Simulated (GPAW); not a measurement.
An input for GPAW 26.7.0 (AlP (F-43m)):

```python
import json
import numpy as np
from gpaw.mpi import world
from gpaw.response.g0w0 import G0W0

gw = G0W0('full.gpw',
    filename='gw',
    kpts=[0, 12],
    bands=(2, 6),
    ecut=175,
    nbands=215,
    integrate_gamma='WS',
    ppa=True)
gw.calculate()
res = {mode: {k: v for k, v in r.items() if k != 'sigma_eskwn'}
       for mode, r in gw.all_results.items()}

if world.rank == 0:
    with open('result.json', 'w') as f:
        json.dump(res, f, default=lambda x: x.tolist())
```

```sh
mpirun -n 8 gpaw python run.py
```

The stored states that it reads are on a 6×6×6 mesh. It takes space group F-43m (No. 216, cubic). Conventional cell: a = 5.473 Å, b = 5.473 Å, c = 5.473 Å, α = 90.00°, β = 90.00°, γ = 90.00°. Al has 4 P at 2.37 Å nearest. Nearest to P lie 4 Al at 2.37 Å. Farther neighbours are not listed.

**Question.** How long will it take on 8 MPI ranks of Arm Neoverse V1, shared host, and how much memory?

It took 99 s; on shared hardware allow 50 s to 3.3 min. Peak host memory was 2.3 GiB.

The screening grows as filled bands × empty bands × pairs of k points, times the square of the screening basis for the matrix.

[Paths, hosts, dates, memory and timing lines, banners, echoed tables and standing remarks are left out of the program output.]

[Logs are printed without paths, hosts, clocks, repeated set-up lines and the standing remarks that a program may print on its own settings, such as how far it seeks lower states.]

[Runs of the session that timed out or met a known fault of the program may be left out.]

[Hosts, paths, dates, database ids (printed as entryN), source tags and the programs' standing remarks are cut or masked in the printed files.]
